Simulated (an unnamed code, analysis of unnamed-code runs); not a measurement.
# The vacancy V_B in BP (F-43m) at charge 0

Aim: the structure, spin and electronic states of V_B in BP (F-43m) with charge 0. The model is a cell of 54 host atoms with 1 B taken out.

Method: plane-wave PAW DFT, PBE; relaxation and single points of a defect supercell, in the unnamed code.

## 1. The structure

The cell holds 53 atoms: 26 B and 27 P. Its edges and angles: a = 9.648 Å, b = 9.648 Å, c = 9.648 Å, α = 60.0°, β = 60.0°, γ = 60.0°. It derives from BP (space group F-43m). Nearest the centre at fractional (0.667, 0.333, 0.667): P22 at 1.97 Å, P40 at 1.97 Å, P24 at 1.97 Å, P28 at 1.97 Å, B9 at 3.22 Å, B5 at 3.22 Å, B37 at 3.22 Å, B25 at 3.22 Å.

Known beforehand: the electronic dielectric constant, 9.31, and the static one, 9.42, computed on the host (DFPT, PBEsol, on the r2SCAN cell), and a cell off the functional's own equilibrium shifts the ionic part.

The cell's shortest repeat is 9.6 Å.

The run is spin-polarised, with the moment locked to 1 μB.

## 2. Relaxation, PBE

Each atom starts 0.05 Å or so off its site in a random direction: a symmetric start keeps its symmetry, and would miss off-centre moves and Jahn–Teller distortions. Forces are taken at the zone centre alone. The electron count is odd, so at least one spin is unpaired; this run locks the moment at 1 μB.

Contents of q0_M1.relax_smeared/input.yaml:

```yaml
crystal:
  lattice:
    - [0.0, 6.82214757, 6.82214757]
    - [6.82214757, 0.0, 6.82214757]
    - [6.82214757, 6.82214757, 0.0]
  atoms:
    - { symbol: B, position: [0.0, 0.0, 0.0] }
    - { symbol: P, position: [0.25, 0.25, 0.25] }
    - { symbol: B, position: [0.0, 0.0, 0.33333333] }
    - { symbol: P, position: [0.25, 0.25, 0.58333333] }
    - { symbol: B, position: [0.0, 0.0, 0.66666667] }
    - { symbol: P, position: [0.25, 0.25, 0.91666667] }
    - { symbol: B, position: [0.0, 0.33333333, 0.0] }
    - { symbol: P, position: [0.25, 0.58333333, 0.25] }
    - { symbol: B, position: [0.0, 0.33333333, 0.33333333] }
    - { symbol: P, position: [0.25, 0.58333333, 0.58333333] }
    - { symbol: B, position: [0.0, 0.33333333, 0.66666667] }
    - { symbol: P, position: [0.25, 0.58333333, 0.91666667] }
    - { symbol: B, position: [0.0, 0.66666667, 0.0] }
    - { symbol: P, position: [0.25, 0.91666667, 0.25] }
    - { symbol: B, position: [0.0, 0.66666667, 0.33333333] }
    - { symbol: P, position: [0.25, 0.91666667, 0.58333333] }
    - { symbol: B, position: [0.0, 0.66666667, 0.66666667] }
    - { symbol: P, position: [0.25, 0.91666667, 0.91666667] }
    - { symbol: B, position: [0.33333333, 0.0, 0.0] }
    - { symbol: P, position: [0.58333333, 0.25, 0.25] }
    - { symbol: B, position: [0.33333333, 0.0, 0.33333333] }
    - { symbol: P, position: [0.58333333, 0.25, 0.58333333] }
    - { symbol: B, position: [0.33333333, 0.0, 0.66666667] }
    - { symbol: P, position: [0.58333333, 0.25, 0.91666667] }
    - { symbol: B, position: [0.33333333, 0.33333333, 0.0] }
    - { symbol: P, position: [0.58333333, 0.58333333, 0.25] }
    - { symbol: B, position: [0.33333333, 0.33333333, 0.33333333] }
    - { symbol: P, position: [0.58333333, 0.58333333, 0.58333333] }
    - { symbol: B, position: [0.33333333, 0.33333333, 0.66666667] }
    - { symbol: P, position: [0.58333333, 0.58333333, 0.91666667] }
    - { symbol: B, position: [0.33333333, 0.66666667, 0.0] }
    - { symbol: P, position: [0.58333333, 0.91666667, 0.25] }
    - { symbol: B, position: [0.33333333, 0.66666667, 0.33333333] }
    - { symbol: P, position: [0.58333333, 0.91666667, 0.58333333] }
    - { symbol: B, position: [0.33333333, 0.66666667, 0.66666667] }
    - { symbol: P, position: [0.58333333, 0.91666667, 0.91666667] }
    - { symbol: B, position: [0.66666667, 0.0, 0.0] }
    - { symbol: P, position: [0.91666667, 0.25, 0.25] }
    - { symbol: B, position: [0.66666667, 0.0, 0.33333333] }
    - { symbol: P, position: [0.91666667, 0.25, 0.58333333] }
    - { symbol: B, position: [0.66666667, 0.0, 0.66666667] }
    - { symbol: P, position: [0.91666667, 0.25, 0.91666667] }
    - { symbol: B, position: [0.66666667, 0.33333333, 0.0] }
    - { symbol: P, position: [0.91666667, 0.58333333, 0.25] }
    - { symbol: B, position: [0.66666667, 0.33333333, 0.33333333] }
    - { symbol: P, position: [0.91666667, 0.58333333, 0.58333333] }
    - { symbol: P, position: [0.91666667, 0.58333333, 0.91666667] }
    - { symbol: B, position: [0.66666667, 0.66666667, 0.0] }
    - { symbol: P, position: [0.91666667, 0.91666667, 0.25] }
    - { symbol: B, position: [0.66666667, 0.66666667, 0.33333333] }
    - { symbol: P, position: [0.91666667, 0.91666667, 0.58333333] }
    - { symbol: B, position: [0.66666667, 0.66666667, 0.66666667] }
    - { symbol: P, position: [0.91666667, 0.91666667, 0.91666667] }
  host:
    repeats: [3, 3, 3]
    atoms:
      - { symbol: B, position: [0.0, 0.0, 0.0] }
      - { symbol: P, position: [0.75, 0.75, 0.75] }
basis:
  ecutwfc: 420
  xc_grid: 2
hamiltonian:
  xc: pbe
  pseudopotentials: { kind: paw, paw: { folder: soft_1 } }
kpoints:
  mp_grid: { grid: [1, 1, 1] }
magnetization:
  spin_polarized: true
  initial_magnetization: 1
  spin_locking: { lock_magnetization: hard }
scf:
  occupations: { method: fermi_dirac, width: 0.01 }
  max_iter: 100
output:
  forces: true
  charged_corrections:
    epsilon: 9.31
    static_epsilon: 9.42
    defect_position: [0.666667, 0.333333, 0.666667]
relax:
  f_tol: 0.01
  max_steps: 80
  random_displacement: { amplitude: 0.05, seed: 2556 }
checkpoint:
  write: "../q0_M1.relax_smeared.run"
  compress: false
  write_wavefunctions: true
  write_every: 100000
```

The run is started by

```bash
> dft run input.yaml --threads 4 --pin off --max-ram 7536MiB --backend cpu --events-out ev --progress --plain --runs-dir out
```

Numbers of over 12 decimals in the logs are rounded to 6 here.

The log of the run:

```text
[... repeated set-up lines and file paths are left out, and long positions are rounded to six places ...]
Engine: dft, aarch64-unknown-linux-gnu
Pseudopotentials: kind: paw
Pseudopotential: B, paw, valence charge 3, recommended cutoff 420 eV (normal), soft_1/B.paw
Pseudopotential: P, paw, valence charge 5, recommended cutoff 420 eV (normal), soft_1/P.paw
Functional definition: PBE
  parameter kappa = 0.804
  parameter beta = 0.066725
  exchange = pbe_x(kappa = kappa, mu = beta*pi^2/3)
  correlation = pbe_c(beta = beta)
Crystal: 53 atoms, lattice volume = 635.029 Å³
Basis set: ecut = 420 eV, 12339 PW (Γ), exchange–correlation on 144×144×144 points (8 copies of the dense FFT grid, shifted against one another)
Bands: 160, of which v1, the nominal top of the filled ones, is band 107 counted from 1 (106 counted from 0)
Symmetry: 1 space group operations
k-points: 1
Non-local potential: B, projectors of the file, l = 0: 2, l = 1: 2, l = 2: 1
Non-local potential: P, projectors of the file, l = 0: 2, l = 1: 2, l = 2: 1
PAW form: soft (Blöchl's): semilocal exchange-correlation on the pseudo side does not see the compensation charge
PAW one-centre angular grid: B, 110 points (default); XC on 64 Gauss nodes
PAW one-centre angular grid: P, 110 points (default); XC on 64 Gauss nodes
Initial density: superposition of atomic densities (chi_scale 0.1, normalization cell)
Starting moments: Σ|m| = 1 μB on 53 of 53 sites
Initial wavefunctions: pseudopotential atomic-orbital guess
Functional: x = pbe(κ = 0.804, μ = 0.219515), c = pbe(β = 0.066725)
SCF iter   1: F=—  HF=-24479.338351 eV  |F-HF|=—  |Δ(HF+E_count)|=         —  Δρ=4.70e-2 (↑4.67e-2 ↓4.70e-2)  dr2=6.53e1  dr2_m=4.67e-2  M=1.000 μB ∫|m|=1.002 μB  β_m=0.30  ethr=3.10e-3  ⟨swp⟩=8.0  Hψ=1614  notcnv=0  defer=4
preconditioner: auto → Resta (q_TF=auto, 2.274 Å⁻¹)  ε∞=5.4  [insulator: Δε(μ)=0.043 eV  Ē_g=10.223 eV  σ=0.010 eV  W_gap=0.79  n_scr=136 (ndim 8)  ℏωp=21.5 eV  f_vac=0.000  D(μ)=20.89/eV (n_scr^D=168)  ε∞_Penn≈5.4]
spin=Collinear: Resta preconditioning applied to the charge; magnetization (m = ρ↑ − ρ↓) channel mixes plain (no charge-response kernel on spin).
SCF iter   2: F=—  HF=-24467.505679 eV  |F-HF|=—  |Δ(HF+E_count)|=    1.18e1  Δρ=3.15e-2 (↑3.15e-2 ↓3.15e-2)  dr2=2.82e1  dr2_m=3.26e-2  M=1.000 μB ∫|m|=1.044 μB  β_m=0.54  ethr=3.10e-3  ⟨swp⟩=2.0  Hψ=542  notcnv=0  defer=92
SCF iter   3: F=—  HF=-24461.923936 eV  |F-HF|=—  |Δ(HF+E_count)|=    5.58e0  Δρ=1.46e-2 (↑1.46e-2 ↓1.43e-2)  dr2=1.10e1  dr2_m=3.87e-3  M=1.000 μB ∫|m|=1.100 μB  β_m=0.49  ethr=3.10e-3  ⟨swp⟩=5.0  Hψ=489  notcnv=0  defer=92
SCF iter   4: F=—  HF=-24460.138730 eV  |F-HF|=—  |Δ(HF+E_count)|=    1.79e0  Δρ=8.91e-3 (↑8.91e-3 ↓8.47e-3)  dr2=4.21e0  dr2_m=3.32e-3  M=1.000 μB ∫|m|=1.178 μB  β_m=0.74  ethr=3.10e-3  ⟨swp⟩=2.0  Hψ=374  notcnv=0  defer=92
SCF iter   5: F=—  HF=-24459.884993 eV  |F-HF|=—  |Δ(HF+E_count)|=   2.54e-1  Δρ=6.82e-3 (↑6.76e-3 ↓6.82e-3)  dr2=3.02e0  dr2_m=7.77e-4  M=1.000 μB ∫|m|=1.302 μB  β_m=0.64  ethr=1.98e-3  ⟨swp⟩=4.5  Hψ=426  notcnv=0  defer=92
SCF iter   6: F=—  HF=-24459.610085 eV  |F-HF|=—  |Δ(HF+E_count)|=   2.75e-1  Δρ=5.16e-3 (↑5.16e-3 ↓4.87e-3)  dr2=1.55e0  dr2_m=4.43e-3  M=1.000 μB ∫|m|=1.531 μB  β_m=0.81  ethr=1.42e-3  ⟨swp⟩=1.5  Hψ=299  notcnv=0  defer=92
SCF iter   7: F=—  HF=-24459.535480 eV  |F-HF|=—  |Δ(HF+E_count)|=   7.46e-2  Δρ=3.06e-3 (↑3.06e-3 ↓2.74e-3)  dr2=4.58e-1  dr2_m=5.81e-3  M=1.000 μB ∫|m|=1.891 μB  β_m=0.70  ethr=7.29e-4  ⟨swp⟩=2.0  Hψ=245  notcnv=0  defer=92
SCF iter   8: F=—  HF=-24459.529135 eV  |F-HF|=—  |Δ(HF+E_count)|=   6.34e-3  Δρ=2.09e-3 (↑2.09e-3 ↓1.66e-3)  dr2=1.66e-1  dr2_m=4.85e-3  M=1.000 μB ∫|m|=2.070 μB  β_m=0.85  ethr=2.15e-4  ⟨swp⟩=2.0  Hψ=304  notcnv=0  defer=92
SCF iter   9: F=—  HF=-24459.535202 eV  |F-HF|=—  |Δ(HF+E_count)|=   6.07e-3  Δρ=5.24e-4 (↑5.24e-4 ↓2.22e-4)  dr2=2.89e-3  dr2_m=6.74e-4  M=1.000 μB ∫|m|=2.275 μB  β_m=0.88  ethr=7.81e-5  ⟨swp⟩=2.0  Hψ=328  notcnv=0  defer=92
SCF iter  10: F=—  HF=-24459.537849 eV  |F-HF|=—  |Δ(HF+E_count)|=   2.65e-3  Δρ=5.77e-4 (↑2.42e-4 ↓5.77e-4)  dr2=1.68e-3  dr2_m=9.47e-4  M=1.000 μB ∫|m|=2.308 μB  β_m=0.94  ethr=1.36e-6  ⟨swp⟩=3.0  Hψ=659  notcnv=0  defer=92
SCF iter  11: F=—  HF=-24459.543005 eV  |F-HF|=—  |Δ(HF+E_count)|=   5.16e-3  Δρ=7.27e-4 (↑7.27e-4 ↓4.39e-4)  dr2=1.60e-3  dr2_m=1.91e-3  M=1.000 μB ∫|m|=2.314 μB  β_m=0.85  ethr=7.91e-7  ⟨swp⟩=3.0  Hψ=534  notcnv=0  defer=92
SCF iter  12: F=-24459.557230 eV  HF=-24459.553816 eV  |F-HF|=3.41e-3  |Δ(HF+E_count)|=   1.08e-2  Δρ=7.54e-4 (↑7.54e-4 ↓5.74e-4)  dr2=7.51e-4  dr2_m=2.53e-3  M=1.000 μB ∫|m|=2.383 μB  β_m=0.70  ethr=7.52e-7  ⟨swp⟩=3.5  Hψ=636  notcnv=0  defer=92
SCF iter  13: F=-24459.568126 eV  HF=-24459.565491 eV  |F-HF|=2.64e-3  |Δ(HF+E_count)|=   1.17e-2  Δρ=5.55e-4 (↑5.44e-4 ↓5.55e-4)  dr2=3.01e-4  dr2_m=1.72e-3  M=1.000 μB ∫|m|=2.448 μB  β_m=0.99  ethr=3.53e-7  ⟨swp⟩=4.0  Hψ=657  notcnv=0  defer=92
SCF iter  14: F=-24459.570845 eV  HF=-24459.568818 eV  |F-HF|=2.03e-3  |Δ(HF+E_count)|=   3.33e-3  Δρ=5.21e-4 (↑5.21e-4 ↓4.67e-4)  dr2=2.21e-4  dr2_m=1.39e-3  M=1.000 μB ∫|m|=2.445 μB  β_m=1.00  ethr=1.41e-7  ⟨swp⟩=3.5  Hψ=570  notcnv=0  defer=92
SCF iter  15: F=-24459.575172 eV  HF=-24459.574888 eV  |F-HF|=2.84e-4  |Δ(HF+E_count)|=   6.07e-3  Δρ=2.70e-4 (↑1.78e-4 ↓2.70e-4)  dr2=2.00e-4  dr2_m=2.84e-4  M=1.000 μB ∫|m|=2.467 μB  β_m=1.00  ethr=1.04e-7  ⟨swp⟩=4.0  Hψ=793  notcnv=0  defer=92
SCF iter  16: F=-24459.570637 eV  HF=-24459.568717 eV  |F-HF|=1.92e-3  |Δ(HF+E_count)|=   6.17e-3  Δρ=8.33e-4 (↑8.33e-4 ↓5.85e-4)  dr2=2.78e-3  dr2_m=2.77e-3  M=1.000 μB ∫|m|=2.536 μB  β_m=1.00  ethr=9.41e-8  ⟨swp⟩=6.5  Hψ=865  notcnv=0  defer=92  recentre
SCF iter  17: F=-24459.575690 eV  HF=-24459.575874 eV  |F-HF|=1.84e-4  |Δ(HF+E_count)|=   7.16e-3  Δρ=9.95e-5 (↑9.95e-5 ↓3.37e-5)  dr2=2.32e-4  dr2_m=1.25e-5  M=1.000 μB ∫|m|=2.479 μB  β_m=0.82  ethr=9.41e-8  ⟨swp⟩=5.0  Hψ=842  notcnv=0  defer=92
SCF iter  18: F=-24459.575888 eV  HF=-24459.575886 eV  |F-HF|=1.87e-6  |Δ(HF+E_count)|=   1.23e-5  Δρ=1.84e-5 (↑1.84e-5 ↓1.69e-5)  dr2=1.63e-6  dr2_m=1.53e-6  M=1.000 μB ∫|m|=2.482 μB  β_m=0.91  ethr=1.17e-9  ⟨swp⟩=4.0  Hψ=1215  notcnv=0
SCF iter  19: F=-24459.575891 eV  HF=-24459.575892 eV  |F-HF|=3.87e-7  |Δ(HF+E_count)|=   5.70e-6  Δρ=7.48e-6 (↑7.48e-6 ↓7.32e-6)  dr2=9.52e-7  dr2_m=2.48e-7  M=1.000 μB ∫|m|=2.483 μB  β_m=0.88  ethr=7.66e-10  ⟨swp⟩=5.5  Hψ=1025  notcnv=0
SCF iter  20: F=-24459.575892 eV  HF=-24459.575892 eV  |F-HF|=1.22e-7  |Δ(HF+E_count)|=   1.68e-7  Δρ=4.61e-6 (↑4.47e-6 ↓4.61e-6)  dr2=8.15e-8  dr2_m=1.11e-7  M=1.000 μB ∫|m|=2.482 μB  β_m=0.94  ethr=4.47e-10  ⟨swp⟩=4.0  Hψ=814  notcnv=0
SCF iter  21: F=-24459.575892 eV  HF=-24459.575892 eV  |F-HF|=1.06e-9  |Δ(HF+E_count)|=   3.67e-7  Δρ=1.02e-6 (↑1.02e-6 ↓6.07e-7)  dr2=8.38e-9  dr2_m=3.16e-9  M=1.000 μB ∫|m|=2.482 μB  ethr=3.82e-11  ⟨swp⟩=4.0  Hψ=839  notcnv=0
at 2 of the mixer's solves, the last at iteration 12, it left a direction of its history that read negative out of its fit and stepped the other way along it
SCF 1 converged in 21 iterations: F = -24459.575892 eV  dr2 = 8.38e-9
  greatest PAW one-centre occupation: 0.789 electrons in one spin orbital (limit 2), on the P atom at site 39 (counted from 0), in its partial waves of l = 0
relax step   1: F+E_penalty+E_count = -24459.57589222 eV  Δ(F+E_penalty+E_count) = +0.000e0 eV  max|allowed force component| = 1.628e0 eV/Å  Δτ_max = 0.0000 Å  (21 SCF iters, dr2 threshold 2.50e-6 eV, accepted)
[... the SCF cycles and remarks between the steps are left out from here to the last step ...]
relax step   2: F+E_penalty+E_count = -24460.84290999 eV  Δ(F+E_penalty+E_count) = -1.267e0 eV  max|allowed force component| = 9.366e-1 eV/Å  Δτ_max = 0.1590 Å  (7 SCF iters, dr2 threshold 1.00e-4 eV, accepted)
relax step   3: F+E_penalty+E_count = -24461.17789372 eV  Δ(F+E_penalty+E_count) = -3.350e-1 eV  max|allowed force component| = 9.293e-2 eV/Å  Δτ_max = 0.0528 Å  (7 SCF iters, dr2 threshold 5.48e-5 eV, accepted)
relax step   4: F+E_penalty+E_count = -24461.18138794 eV  Δ(F+E_penalty+E_count) = -3.494e-3 eV  max|allowed force component| = 4.833e-2 eV/Å  Δτ_max = 0.0253 Å  (7 SCF iters, dr2 threshold 5.40e-7 eV, accepted)
relax step   5: F+E_penalty+E_count = -24461.18295620 eV  Δ(F+E_penalty+E_count) = -1.568e-3 eV  max|allowed force component| = 7.368e-3 eV/Å  Δτ_max = 0.0118 Å  (7 SCF iters, dr2 threshold 1.46e-7 eV, accepted)
relax step   6: F+E_penalty+E_count = -24461.18295620 eV  Δ(F+E_penalty+E_count) = -3.092e-10 eV  max|allowed force component| = 7.366e-3 eV/Å  Δτ_max = 0.0000 Å  (2 SCF iters, accepted)
SCF iter   1: F=—  HF=-24461.182591 eV  |F-HF|=—  |Δ(HF+E_count)|=         —  Δρ=3.91e-5 (↑3.91e-5 ↓3.58e-5)  dr2=4.61e-5  dr2_m=7.90e-7  M=1.000 μB ∫|m|=2.597 μB  β_m=0.30  ethr=1.10e-7  ⟨swp⟩=5.0  Hψ=751  notcnv=0  defer=92
SCF iter   2: F=—  HF=-24461.182989 eV  |F-HF|=—  |Δ(HF+E_count)|=   3.97e-4  Δρ=2.69e-5 (↑2.69e-5 ↓2.47e-5)  dr2=1.67e-5  dr2_m=4.27e-7  M=1.000 μB ∫|m|=2.597 μB  β_m=0.56  ethr=2.16e-8  ⟨swp⟩=1.0  Hψ=368  notcnv=0  defer=92
SCF iter   3: F=—  HF=-24461.182987 eV  |F-HF|=—  |Δ(HF+E_count)|=   2.32e-6  Δρ=5.88e-6 (↑5.88e-6 ↓5.45e-6)  dr2=5.55e-7  dr2_m=4.39e-8  M=1.000 μB ∫|m|=2.597 μB  β_m=0.71  ethr=7.86e-9  ⟨swp⟩=2.0  Hψ=363  notcnv=0  defer=92
iter 4 did not close the SCF: its close was put off for a magnetic moment that had not settled (scf_convergence_deferred on its scf_iter line)
SCF iter   4: F=-24461.182987 eV  HF=-24461.182987 eV  |F-HF|=5.27e-9  |Δ(HF+E_count)|=   1.05e-7  Δρ=1.63e-6 (↑1.63e-6 ↓1.31e-6)  dr2=3.90e-8  dr2_m=4.97e-9  M=1.000 μB ∫|m|=2.597 μB  β_m=0.79  ethr=4.69e-11  ⟨swp⟩=5.0  Hψ=966  notcnv=0
SCF iter   5: F=-24461.182987 eV  HF=-24461.182987 eV  |F-HF|=2.90e-9  |Δ(HF+E_count)|=   1.84e-8  Δρ=5.20e-7 (↑5.20e-7 ↓4.59e-7)  dr2=8.36e-9  dr2_m=4.81e-10  M=1.000 μB ∫|m|=2.597 μB  ethr=1.83e-11  ⟨swp⟩=2.0  Hψ=860  notcnv=0
SCF 7 converged in 5 iterations: F = -24461.182987 eV  dr2 = 8.36e-9
relax step   7: F+E_penalty+E_count = -24461.18298666 eV  Δ(F+E_penalty+E_count) = -3.046e-5 eV  max|allowed force component| = 3.250e-3 eV/Å  Δτ_max = 0.0014 Å  (5 SCF iters, accepted)
NSCF: frozen V_eff on 1 k-points
the band table was solved once a step of the walk had ended and its energy, with any forces and stress, was formed, with the checks that follow a solve (1774 applications of the Hamiltonian). They found nothing against the state; [...]
SCF converged after 5 iterations
Magnetization: 1.0000 μB (107.0000 up, 106.0000 down)
Absolute magnetization: 2.6082 μB (∫|ρ↑−ρ↓|, with the PAW one-centre terms)
Spin contamination: 1.0106 ħ² per cell (⟨S²⟩ above its minimum at these occupations)
Per-site moments (μB) at R_I (Å): [(4.8069640181177726e-5, 0.810315), (-0.000741231, 0.809868), (4.6611019417551115e-5, 0.810299), [... 50 left out ...]
Free energy (F): -24461.182987 eV
Harris-Foulkes:  -24461.182987 eV  (|F-HF|=2.90e-9)
Internal energy: -24461.182986 eV  (E = F + TS)
E sigma→0 (E₀):  -24461.182987 eV
Entropy (-TS):   -0.000000 eV (-0.000 meV/atom)
Fermi energy:    9.886039 (↑ 9.869147, ↓ 9.909820) eV
--- Per-component energies (eV) ---
  E_band       = 567.904592
  E_kinetic    = 3249.768448
  E_local      = -1855.798334  (includes V_loc(G=0)·N_el)
  E_nonlocal   = 1058.186911
  E_hartree    = 540.061910
  E_xc         = -2851.710060
  E_vxc        = -2690.582789  (∫ρ·V_xc dr)
  E_paw        = -17102.421608  (= ΣΔE_a)
  E_vpaw       = -273.793135  (= ΣTr[D̂ρ^β])
  E_aug_tail   = 0.000159  (compensation charges beyond the density's cutoff)
  E_ewald      = -7499.270413
  E_smearing   = -0.000000  (= −TS)
  E_closure    = -0.000000  (closes the sum)
  Σ components = -24461.182987   (vs F -24461.182987, Δ=0.00e0)
--- Forces (eV/Å), atoms counted from 1 ---
  atom   1  B     -0.00108633    -0.00038530     0.00094311
  atom   2  P     -0.00007196     0.00069749     0.00034872
  [... 2 atoms left out ...]
  atom   5  B     -0.00110432     0.00142755     0.00065695
  [... 5 atoms left out ...]
  atom  11  B     -0.00011858     0.00103511     0.00064537
  [... 10 atoms left out ...]
  atom  22  P      0.00080942    -0.00019681    -0.00111363
  [... 1 atom left out ...]
  atom  24  P      0.00044649    -0.00156931    -0.00039553
  atom  25  B      0.00102167     0.00028210    -0.00160414
  [... 2 atoms left out ...]
  atom  28  P      0.00080455    -0.00048450    -0.00071526
  [... 8 atoms left out ...]
  atom  37  B      0.00043195     0.00038683    -0.00116123
  [... 2 atoms left out ...]
  atom  40  P     -0.00017194    -0.00081890     0.00002022
  [... 2 atoms left out ...]
  atom  43  B      0.00055282     0.00058592     0.00029958
  [... 8 atoms left out ...]
  atom  52  B      0.00052398     0.00034678     0.00095581
  [... 1 atom left out ...]
  max |Σ_I F_I| component: 1.32e-5 eV/Å
--- Band table (eV) ---
  k-point 0 ↑: bands = ["-6.3645", "-4.5621", "-4.5620", "-4.5535", [... 152 left out ...] "14.7279", "14.7559", "14.7560", "16.8171"]
  k-point 0 ↓: bands = ["-6.3465", "-4.5613", "-4.5262", "-4.5261", [... 152 left out ...] "14.8023", "14.8032", "14.8033", "16.8441"]
--- Relaxed structure (7 steps of the walk, 7 accepted, 0 SCFs on fresh bases) ---
  F+E_penalty+E_count = -24461.18298666 eV   max|allowed force component| = 3.250e-3 eV/Å
  atoms:
    - { symbol: B, position: [-1.1452272766095638e-6, 0.000517, 7.4279689585341315e-6] }
    - { symbol: P, position: [0.249929, 0.250756, 0.249596] }
    [... 2 atoms left out ...]
    - { symbol: B, position: [0.000351, -0.001239, 0.667316] }
    [... 5 atoms left out ...]
    - { symbol: B, position: [0.000354, 0.334613, 0.667317] }
    [... 10 atoms left out ...]
    - { symbol: P, position: [0.576109, 0.243197, 0.575900] }
    [... 1 atom left out ...]
    - { symbol: P, position: [0.576103, 0.243185, 0.938565] }
    - { symbol: B, position: [0.331876, 0.334400, 0.000370] }
    [... 2 atoms left out ...]
    - { symbol: P, position: [0.576107, 0.605836, 0.575903] }
    [... 8 atoms left out ...]
    - { symbol: B, position: [0.667222, -0.000910, 0.000256] }
    [... 2 atoms left out ...]
    - { symbol: P, position: [0.942061, 0.242088, 0.574808] }
    [... 2 atoms left out ...]
    - { symbol: B, position: [0.667211, 0.334468, 0.000269] }
    [... 8 atoms left out ...]
    - { symbol: B, position: [0.667208, 0.667556, 0.667182] }
    [... 1 atom left out ...]
```

It took 78 s on 4 threads of Arm Neoverse N1, shared host; peak memory 0.99 GiB; 5.1 min of CPU time.

The steps of the relaxation:

| step | energy less that of the first step (eV) | largest force component (eV/Å) |
| --- | --- | --- |
| 1 | 0.0000 | 1.6277 |
| 2 | -1.2670 | 0.9366 |
| 3 | -1.6020 | 0.0929 |
| 4 | -1.6055 | 0.0483 |
| 5 | -1.6071 | 0.0074 |
| 6 | -1.6071 | 0.0074 |
| 7 | -1.6071 | 0.0032 |

The atoms that moved most (Å, from the sites as typed, ahead of the random displacement, the mean shift of all atoms taken out):

| atom | dx | dy | dz | length |
| --- | --- | --- | --- | --- |
| P40 | -0.115 | 0.115 | 0.115 | 0.200 |
| P24 | 0.100 | 0.100 | -0.100 | 0.173 |
| P28 | 0.100 | -0.100 | 0.100 | 0.173 |
| P22 | -0.100 | -0.100 | -0.100 | 0.173 |
| B11 | 0.010 | 0.007 | 0.007 | 0.014 |
| B5 | -0.007 | 0.007 | -0.010 | 0.014 |
| B9 | -0.007 | -0.010 | 0.007 | 0.014 |
| B25 | 0.007 | -0.007 | -0.007 | 0.012 |

The largest force component ends at 0.0033 eV/Å, within the tolerance of 0.01 eV/Å. The energy fell by 1.61 eV, counted from the randomly displaced start.

Neighbours of the ideal centre at the end:

| atom | distance (Å) |
| --- | --- |
| P22 | 2.138 |
| P24 | 2.142 |
| P28 | 2.147 |
| P40 | 2.169 |
| B41 | 3.220 |
| B37 | 3.222 |
| B45 | 3.223 |
| B29 | 3.223 |
| B5 | 3.224 |
| B25 | 3.225 |
| B9 | 3.227 |
| B43 | 3.227 |
| B50 | 3.228 |
| B35 | 3.228 |
| B11 | 3.229 |
| B52 | 3.230 |

[end of part 1 of 2]

[Logs are printed without paths, hosts, clocks, repeated set-up lines and the standing remarks that a program may print on its own settings, such as how far it seeks lower states.]

[Hosts, paths, dates, database ids (printed as entryN), source tags and the programs' standing remarks are cut or masked in the printed files.]

[A defect's name tells the site on which it was built; relaxed atoms can leave that site.]

[For some hosts the program warned that the k-mesh of the response run may be too coarse for force constants and the static dielectric constant; such warnings are not shown here.]
